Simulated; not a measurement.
**Liquid aqueous KCl at 333 K (171 atoms): cost and accuracy of settings**

One fixed geometry of liquid aqueous KCl at 333 K (171 atoms) is solved on a ladder of settings. A setting counts as converged where the r.m.s. difference of forces stays under 1 % of the r.m.s. force.

Method: Kohn-Sham DFT, PBE, PAW (set soft_2), plane waves.

### 1. Set-up

The cell holds 171 atoms: 53 O, 106 H, 6 K and 6 Cl. Its edges and angles: a = 12.480 Å, b = 12.480 Å, c = 12.480 Å, α = 90.0°, β = 90.0°, γ = 90.0°. 53 H2O, 6 K+, 6 Cl- placed at random, at 1.2 g/cm³; overlaps pushed apart, then 10 ps at 433 K with Joung-Cheatham ions (J. Phys. Chem. B 112, 9020 (2008)); SPC/E water (Berendsen, Grigera and Straatsma, J. Phys. Chem. 91, 6269 (1987)). Snapshot after 20 ps at 333 K and fixed volume. The starting density is a measured one.

What the set-up can't give: The network of contacts between molecules at the start is that of the classical potential that made the cell, and needn't be the one that DFT or experiment would give. The functional has no dispersion term, which matters for the binding between molecules or layers. Only the Γ point is sampled in the main run, in a cell whose shortest periodic width is 12 Å.

### 2. Plane-wave single point

This run is the reference for what follows, at a cutoff of 420 eV.

File input.yaml:

```yaml
crystal:
  lattice:
    - [12.48006, 0.0, 0.0]
    - [0.0, 12.48006, 0.0]
    - [0.0, 0.0, 12.48006]
  atoms:
    - { symbol: O, position: [0.94714, 0.23045, 0.78445] }
    - { symbol: H, position: [0.97473, 0.18509, 0.84446] }
    - { symbol: H, position: [0.87291, 0.20714, 0.7653] }
    - { symbol: O, position: [0.33558, 0.47612, 0.59722] }
    - { symbol: H, position: [0.26323, 0.50457, 0.57784] }
    - { symbol: H, position: [0.35024, 0.4095, 0.55518] }
    - { symbol: O, position: [0.6702, 0.83154, 0.71399] }
    - { symbol: H, position: [0.59469, 0.85379, 0.69903] }
    - { symbol: H, position: [0.70679, 0.88843, 0.75695] }
    - { symbol: O, position: [0.62016, 0.91961, 0.12606] }
    - { symbol: H, position: [0.63868, 0.89108, 0.19861] }
    - { symbol: H, position: [0.54451, 0.94601, 0.12625] }
    - { symbol: O, position: [0.70582, 0.26897, 0.08081] }
    - { symbol: H, position: [0.78042, 0.24021, 0.07551] }
    - { symbol: H, position: [0.6537, 0.21226, 0.05873] }
    - { symbol: O, position: [0.19562, 0.03157, 0.12451] }
    - { symbol: H, position: [0.13241, 0.03296, 0.07529] }
    - { symbol: H, position: [0.17876, 0.0733, 0.19081] }
    - { symbol: O, position: [0.16472, 0.57877, 0.5389] }
    - { symbol: H, position: [0.17958, 0.65706, 0.54724] }
    - { symbol: H, position: [0.15983, 0.56065, 0.461] }
    - { symbol: O, position: [0.99372, 0.16028, 0.3512] }
    - { symbol: H, position: [0.99132, 0.10031, 0.40428] }
    - { symbol: H, position: [0.07001, 0.17971, 0.33628] }
    - { symbol: O, position: [0.28303, 0.49456, 0.82009] }
    - { symbol: H, position: [0.28919, 0.46916, 0.74434] }
    - { symbol: H, position: [0.30722, 0.5708, 0.82475] }
    - { symbol: O, position: [0.24412, 0.02192, 0.85494] }
    - { symbol: H, position: [0.194, 0.04955, 0.91102] }
    - { symbol: H, position: [0.21815, 0.95085, 0.82858] }
    - { symbol: O, position: [0.68173, 0.65252, 0.3171] }
    - { symbol: H, position: [0.75204, 0.69038, 0.31053] }
    [... 133 atom lines left out ...]
    - { symbol: Cl, position: [0.04953, 0.12863, 0.9638] }
    - { symbol: Cl, position: [0.216, 0.23678, 0.30543] }
    - { symbol: Cl, position: [0.35884, 0.75, 0.87782] }
    - { symbol: Cl, position: [0.73099, 0.12483, 0.74595] }
    - { symbol: Cl, position: [0.42933, 0.85058, 0.46422] }
    - { symbol: Cl, position: [0.91782, 0.75798, 0.29075] }
kpoints:
  mp_grid: { grid: [1, 1, 1] }
hamiltonian:
  xc: pbe
scf:
  occupations: { method: fixed }
output:
  forces: true
  stress: true
  populations: true
  dos:
    method: { smearing: { sigma: 0.15 } }
    de: 0.1
    projected: { site_lists: { Cl: [Cl], H: [H], K: [K], O: [O] } }
  eigenvalues: true
  write_density: true
  write_potential: true
  volumetric_format: npy
  elf: true
```

Launch:

```bash
> dft run input.yaml --threads 8 --pin off --max-ram 15872MiB --backend cpu --events-out ev --progress --plain --runs-dir out
```

Numbers of over 12 decimals in the logs are rounded to 6 here.

Output:

```text
Engine: dft, aarch64-unknown-linux-gnu
Pseudopotentials: kind: paw
Pseudopotential: O, paw, valence charge 6, recommended cutoff 420 eV (normal), O.paw
Pseudopotential: H, paw, valence charge 1, recommended cutoff 420 eV (normal), H.paw
Pseudopotential: K, paw, valence charge 9, recommended cutoff 420 eV (normal), K.paw
Pseudopotential: Cl, paw, valence charge 7, recommended cutoff 420 eV (normal), Cl.paw
Functional definition: PBE
  parameter kappa = 0.804
  parameter beta = 0.066725
  exchange = pbe_x(kappa = kappa, mu = beta*pi^2/3)
  correlation = pbe_c(beta = beta)
Crystal: 171 atoms, lattice volume = 1943.793 Å³
Basis set: ecut = 420 eV, 37993 PW (Γ), exchange–correlation on 180×180×180 points (8 copies of the dense FFT grid, shifted against one another)
Bands: 431, of which v1, the nominal top of the filled ones, is band 260 counted from 1 (259 counted from 0)
Symmetry: 1 space group operations
Space group: P1 (ITA 1), of the structure as read, at distance tolerance 1.2e-4 Å
k-points: 1
Non-local potential: O, projectors of the file, l = 0: 2, l = 1: 2, l = 2: 1
Non-local potential: H, projectors of the file, l = 0: 2, l = 1: 1
Non-local potential: K, projectors of the file, l = 0: 3, l = 1: 2, l = 2: 2
Non-local potential: Cl, projectors of the file, l = 0: 2, l = 1: 2, l = 2: 2
PAW form: soft (Blöchl's): semilocal exchange-correlation on the pseudo side does not see the compensation charge
PAW one-centre angular grid: O, 110 points (default); XC on 64 Gauss nodes
PAW one-centre angular grid: H, 110 points (default); XC on 64 Gauss nodes
PAW one-centre angular grid: K, 110 points (default); XC on 64 Gauss nodes
PAW one-centre angular grid: Cl, 110 points (default); XC on 64 Gauss nodes
Initial density: superposition of atomic densities (neutral atoms: chi_scale 0, normalization atom), corrected by the library's trained network
Initial wavefunctions: pseudopotential atomic-orbital guess
Functional: x = pbe(κ = 0.804, μ = 0.219515), c = pbe(β = 0.066725)
SCF iter   1: F=—  HF=-47502.735318 eV  |F-HF|=—  |Δ(HF+E_count)|=         —  Δρ=2.61e-3  dr2=1.57e-1  ethr=1.77e-3  ⟨swp⟩=5.0  Hψ=1537  notcnv=0  defer=168
preconditioner: auto → Resta (q_TF=auto, 2.190 Å⁻¹)  ε∞=2.3  [insulator: Δε(μ)=3.999 eV  Ē_g=16.941 eV  n_scr=340 (ndim 8)  ℏωp=19.0 eV  f_vac=0.233  ε∞_Penn≈2.3]
SCF iter   2: F=—  HF=-47502.654792 eV  |F-HF|=—  |Δ(HF+E_count)|=   8.05e-2  Δρ=1.30e-3  dr2=3.39e-2  ethr=3.02e-5  ⟨swp⟩=2.0  Hψ=700  notcnv=0  defer=169
SCF iter   3: F=—  HF=-47502.629280 eV  |F-HF|=—  |Δ(HF+E_count)|=   2.55e-2  Δρ=5.46e-4  dr2=8.84e-3  ethr=6.51e-6  ⟨swp⟩=3.0  Hψ=523  notcnv=0  defer=169
SCF iter   4: F=—  HF=-47502.626585 eV  |F-HF|=—  |Δ(HF+E_count)|=   2.69e-3  Δρ=1.61e-4  dr2=5.94e-4  ethr=1.70e-6  ⟨swp⟩=3.0  Hψ=477  notcnv=0  defer=169
SCF iter   5: F=—  HF=-47502.626645 eV  |F-HF|=—  |Δ(HF+E_count)|=   5.93e-5  Δρ=7.30e-5  dr2=8.83e-5  ethr=1.14e-7  ⟨swp⟩=2.0  Hψ=518  notcnv=0  defer=169
SCF iter   6: F=—  HF=-47502.630173 eV  |F-HF|=—  |Δ(HF+E_count)|=   3.53e-3  Δρ=3.17e-5  dr2=1.41e-5  ethr=1.70e-8  ⟨swp⟩=2.0  Hψ=681  notcnv=0  defer=166
SCF iter   7: F=—  HF=-47502.630172 eV  |F-HF|=—  |Δ(HF+E_count)|=   7.20e-7  Δρ=6.17e-6  dr2=7.57e-7  ethr=2.71e-9  ⟨swp⟩=2.0  Hψ=510  notcnv=0  defer=167
SCF iter   8: F=—  HF=-47502.630173 eV  |F-HF|=—  |Δ(HF+E_count)|=   5.64e-7  Δρ=3.23e-6  dr2=1.75e-7  ethr=1.92e-11  ⟨swp⟩=23.0  Hψ=4286  notcnv=0
SCF iter   9: F=-47502.630173 eV  HF=-47502.630173 eV  |F-HF|=3.82e-9  |Δ(HF+E_count)|=   2.61e-9  Δρ=1.00e-6  dr2=1.76e-8  ethr=1.92e-11  ⟨swp⟩=10.0  Hψ=2442  notcnv=0
SCF 1 converged in 9 iterations: F = -47502.630173 eV  dr2 = 1.76e-8
  greatest PAW one-centre occupation: 0.987 electrons in one spin orbital (limit 2), on the K atom at site 159 (counted from 0), in its partial waves of l = 0
WARN: The input density's exchange-correlation potential varies sharply where the density is thin. Do not read a vacuum level from v_tot or v_xc, or from such a field of the output density. On a cell that repeats whose density bears no net charge and no dipole along the vacuum's axis use v_es (v_loc + v_h of the components); [...]
SCF converged after 9 iterations
Free energy (F): -47502.630173 eV
Harris-Foulkes:  -47502.630173 eV  (|F-HF|=3.82e-9)
Internal energy: -47502.630173 eV  (E = F + TS)
E sigma→0 (E₀):  -47502.630173 eV
Fermi energy:    -1.285523 eV
--- Per-component energies (eV) ---
  E_band       = -4822.219494
  E_kinetic    = 13191.362231
  E_local      = -38667.102905  (includes V_loc(G=0)·N_el)
  E_nonlocal   = 2971.884630
  E_hartree    = 13850.813943
  E_xc         = -6268.045448
  E_vxc        = -7873.704664  (∫ρ·V_xc dr)
  E_paw        = -17106.608396  (= ΣΔE_a)
  E_vpaw       = -2146.290806  (= ΣTr[D̂ρ^β])
  E_aug_tail   = 0.009700  (compensation charges beyond the density's cutoff)
  E_ewald      = -15474.943927
  E_smearing   = -0.000000  (= −TS)
  E_closure    = -0.000000  (closes the sum)
  Σ components = -47502.630173   (vs F -47502.630173, Δ=0.00e0)
--- Forces (eV/Å), atoms counted from 1 ---
  atom   1  O     -0.20253746     0.44894454    -0.49116145
  atom   2  H     -0.52677987     0.00792141    -0.53396330
  atom   3  H      0.42937513    -0.14456410     0.45731006
  atom   4  O      0.11485458    -0.53456375     0.54523717
  atom   5  H      0.58598546     0.00644360    -0.17547858
  atom   6  H     -0.13187709     0.63481788     0.04389281
  atom   7  O      0.65853210     0.50245876    -0.27705488
  atom   8  H      0.14025194     0.35007265     0.54662273
  atom   9  H     -0.88906678    -0.72882314    -0.56027933
  atom  10  O     -0.11812236     0.13933904     0.06492830
  atom  11  H     -0.63219731     0.46503363    -0.41536008
  atom  12  H      0.57035016    -0.42068167     0.18687780
  atom  13  O      0.34503948    -0.83994280    -0.92465678
  atom  14  H     -1.40302277    -0.17367850    -0.06018475
[...]
atom 170  Cl    -0.24937267    -0.21833832    -0.33715645
  atom 171  Cl     0.23162550     0.20320987     0.18123099
  max |Σ_I F_I| component: 2.02e-5 eV/Å
--- Stress (GPa, compression-positive) ---
       -1.735515      -0.125788      -0.093147
       -0.125788      -1.614607      -0.170529
       -0.093147      -0.170529      -1.286226
  P = ⅓ Tr σ = -1.5454 GPa (-15.454 kbar)
--- Band table (eV) ---
  k-point 0: bands = ["-29.3380", "-29.2171", "-28.9440", "-28.6573", [... 415 levels ...], "10.5293", "10.5776", "10.5944", "10.6635", "10.6897", "10.6991", "10.7430", "10.7810", "10.8018", "10.8482", "10.8728", "10.8925"]
--- Löwdin populations: 171 sites ---
  site symbol       q [e]
     0      O      6.7296
     1      H      0.6554
     2      H      0.6382
[...]
170     Cl      7.6347
  spilling = 0.009558 (of n_electrons = 520.000000)
```

Wall time 24 s (8 threads of Arm Neoverse V1, shared host); peak memory 2.7 GiB.

Reading the cycles: dr2 is the Hartree energy of the density residual (eV), the measure of convergence; HF is the Harris–Foulkes estimate of the energy, which meets the free energy F at convergence.

The program notes that the exchange-correlation potential is rough where the density is thin.

Read from the output:

| Quantity | Value |
| --- | --- |
| free energy | -47502.6302 eV |
| free energy per atom | -277.7932 eV/atom |
| SCF cycles | 9 |
| pressure | -1.545 GPa |
| r.m.s. force component | 0.527 eV/Å |
| longest force | 1.59 eV/Å |
| Fermi energy | -1.286 eV |
| gap (highest filled to lowest empty level) | 3.813 eV |
| spilling of the projection | 0.009558 |

The r.m.s. force component of 0.53 eV/Å and the pressure of -1.5 GPa set the scale for the differences below.

### 3. JTH PAW set (1380 eV)

Another set of potentials is tried, to see how much of the result hangs on them. Both sets freeze the same number of core electrons. Besides, the cutoff goes from 420 to 1380 eV.

This step: Kohn-Sham DFT, PBE, PAW (jth set), plane waves.

Edit input.yaml of step 2 so:

```diff
@@ -11,2 +11,3 @@
   xc: pbe
+  pseudopotentials: { kind: paw, source: jth }
 scf:
@@ -22,5 +23 @@
   eigenvalues: true
-  write_density: true
-  write_potential: true
-  volumetric_format: npy
-  elf: true
```

Output:

```text
Warning: <dir> the checks of this O dataset prove no rule for summing its radial tables, as where they were carried onto another mesh than they were made on, and Gregory's rule is taken, under which a leading mesh point left out moves its sums only by what lay on the interval it spanned. [...]
Warning: <dir> the checks of this H dataset prove no rule for summing its radial tables, as where they were carried onto another mesh than they were made on, and Gregory's rule is taken, under which a leading mesh point left out moves its sums only by what lay on the interval it spanned. [...]
Warning: <dir> the checks of this K dataset prove no rule for summing its radial tables, as where they were carried onto another mesh than they were made on, and Gregory's rule is taken, under which a leading mesh point left out moves its sums only by what lay on the interval it spanned. [...]
Warning: <dir> the checks of this Cl dataset prove no rule for summing its radial tables, as where they were carried onto another mesh than they were made on, and Gregory's rule is taken, under which a leading mesh point left out moves its sums only by what lay on the interval it spanned. [...]
[...]
Crystal: 171 atoms, lattice volume = 1943.793 Å³
Basis set: ecut = 1380 eV, 226375 PW (Γ), exchange–correlation on 320×320×320 points (8 copies of the dense FFT grid, shifted against one another)
Bands: 431, of which v1, the nominal top of the filled ones, is band 260 counted from 1 (259 counted from 0)
Symmetry: 1 space group operations
[...]
k-points: 1
[...]
SCF iter   1: F=—  HF=-47556.415891 eV  |F-HF|=—  |Δ(HF+E_count)|=         —  Δρ=9.83e-2  dr2=1.83e2  ethr=3.10e-3  ⟨swp⟩=9.0  Hψ=2282  notcnv=0  defer=167
[...]
SCF iter  11: F=—  HF=-47499.662597 eV  |F-HF|=—  |Δ(HF+E_count)|=   8.81e-7  Δρ=6.25e-6  dr2=5.98e-7  ethr=2.32e-10  ⟨swp⟩=2.0  Hψ=516  notcnv=0  defer=169
SCF iter  12: F=-47499.662597 eV  HF=-47499.662598 eV  |F-HF|=7.21e-9  |Δ(HF+E_count)|=   1.91e-8  Δρ=1.36e-6  dr2=2.71e-8  ethr=1.92e-11  ⟨swp⟩=26.0  Hψ=5395  notcnv=0
SCF 1 converged in 12 iterations: F = -47499.662597 eV  dr2 = 2.71e-8
[...]
SCF converged after 12 iterations
Free energy (F): -47499.662597 eV
[...]
Internal energy: -47499.662597 eV  (E = F + TS)
E sigma→0 (E₀):  -47499.662597 eV
Fermi energy:    -1.270492 eV
[...]
Σ components = -47499.662597   (vs F -47499.662597, Δ=0.00e0)
--- Forces (eV/Å), atoms counted from 1 ---
  atom   1  O     -0.19225430     0.45444867    -0.50886230
  atom   2  H     -0.49252653    -0.00584094    -0.49776205
  atom   3  H      0.38415033    -0.14104542     0.43186058
  atom   4  O      0.12705920    -0.52438760     0.56030631
[...]
atom 171  Cl     0.23642513     0.20894669     0.18940860
  max |Σ_I F_I| component: 1.92e-5 eV/Å
--- Stress (GPa, compression-positive) ---
       -1.593863      -0.116052      -0.086120
       -0.116052      -1.493788      -0.173327
       -0.086120      -0.173327      -1.161693
  P = ⅓ Tr σ = -1.4164 GPa (-14.164 kbar)
--- Band table (eV) ---
[...]
--- Löwdin populations: 171 sites ---
  site symbol       q [e]
     0      O      6.6952
     1      H      0.6595
     2      H      0.6409
[...]
170     Cl      7.5047
  spilling = 0.008878 (of n_electrons = 520.000000)
```

Run time: 3.3 min. Hardware: 8 threads; peak memory 15 GiB.

The program notes that it cut back its work space to fit the memory limit. Further notices: radial quadrature taken.

Keys that differ from the reference: hamiltonian.pseudopotentials.kind = "paw" and hamiltonian.pseudopotentials.source = "jth".

Forces differ from the reference by 26 meV/Å r.m.s., 4.9 % of their size; the pressure by +0.13 GPa and the gap by -0.014 eV. It took 3.3 min and 12 cycles; the reference's time can't be set against it, since the two runs asked for unlike analyses.

### 4. K-mesh 2×2×2

A denser mesh tests the sampling of the Brillouin zone.

This step: Kohn-Sham DFT, PBE, PAW (set soft_2), plane waves.

input.yaml, the sections that differ from step 3:

```yaml
kpoints:
  mp_grid: { grid: [2, 2, 2] }
hamiltonian:
  xc: pbe
output:
  forces: true
  stress: true
  populations: true
  dos:
    method: { smearing: { sigma: 0.08 } }
    de: 0.1
    projected: { site_lists: { Cl: [Cl], H: [H], K: [K], O: [O] } }
  eigenvalues: true
# crystal, scf: as in step 3
```

Output:

```text
[...]
Crystal: 171 atoms, lattice volume = 1943.793 Å³
Basis set: ecut = 420 eV, 37993 PW (Γ), exchange–correlation on 180×180×180 points (8 copies of the dense FFT grid, shifted against one another)
Bands: 431, of which v1, the nominal top of the filled ones, is band 260 counted from 1 (259 counted from 0)
Symmetry: 1 space group operations
[...]
k-points: 8
[...]
SCF iter   1: F=—  HF=-47502.756526 eV  |F-HF|=—  |Δ(HF+E_count)|=         —  Δρ=2.60e-3  dr2=1.56e-1  ethr=1.77e-3  ⟨swp⟩=4.9  Hψ=12287  notcnv=0  defer=1350
[...]
SCF iter   8: F=—  HF=-47502.647182 eV  |F-HF|=—  |Δ(HF+E_count)|=   5.69e-7  Δρ=3.09e-6  dr2=1.64e-7  ethr=1.48e-10  ⟨swp⟩=2.0  Hψ=4128  notcnv=0  defer=1331
SCF iter   9: F=-47502.647182 eV  HF=-47502.647182 eV  |F-HF|=5.56e-9  |Δ(HF+E_count)|=   4.19e-9  Δρ=1.07e-6  dr2=1.93e-8  ethr=1.92e-11  ⟨swp⟩=16.8  Hψ=25386  notcnv=0
SCF 1 converged in 9 iterations: F = -47502.647182 eV  dr2 = 1.93e-8
[...]
SCF converged after 9 iterations
Free energy (F): -47502.647182 eV
[...]
Internal energy: -47502.647182 eV  (E = F + TS)
E sigma→0 (E₀):  -47502.647182 eV
Fermi energy:    -1.285146 eV
[...]
Σ components = -47502.647182   (vs F -47502.647182, Δ=0.00e0)
--- Forces (eV/Å), atoms counted from 1 ---
  atom   1  O     -0.20274092     0.44876585    -0.49220004
  atom   2  H     -0.52650754     0.00739509    -0.53349591
  atom   3  H      0.42923741    -0.14442621     0.45743977
  atom   4  O      0.11540989    -0.53400283     0.54546370
[...]
atom 171  Cl     0.23150647     0.20276919     0.18084406
  max |Σ_I F_I| component: 1.75e-5 eV/Å
--- Stress (GPa, compression-positive) ---
       -1.738873      -0.125541      -0.092579
       -0.125541      -1.619576      -0.171152
       -0.092579      -0.171152      -1.289076
  P = ⅓ Tr σ = -1.5492 GPa (-15.492 kbar)
--- Band table (eV; the first three rows and the last of 8) ---
[...]
--- Löwdin populations: 171 sites ---
  site symbol       q [e]
     0      O      6.7296
     1      H      0.6554
     2      H      0.6383
[...]
170     Cl      7.6344
  spilling = 0.009559 (of n_electrons = 520.000000)
```

The job ended after 3.6 min (8 threads; peak memory 12 GiB).

The program notes that it cut back its work space to fit the memory limit.

Forces differ from the reference by 0.70 meV/Å r.m.s., 0.13 % of their size, well within a tolerance of 1 %; the energy by -0.100 meV/atom. It took 3.6 min and 9 cycles; the reference's time can't be set against it, since the two runs asked for unlike analyses.

(Part 1 of 3 ends here.)

[Logs are printed without paths, hosts, clocks, repeated set-up lines and the standing remarks that a program may print on its own settings, such as how far it seeks lower states.]

[Hosts, paths, dates, database ids (printed as entryN), source tags and the programs' standing remarks are cut or masked in the printed files.]
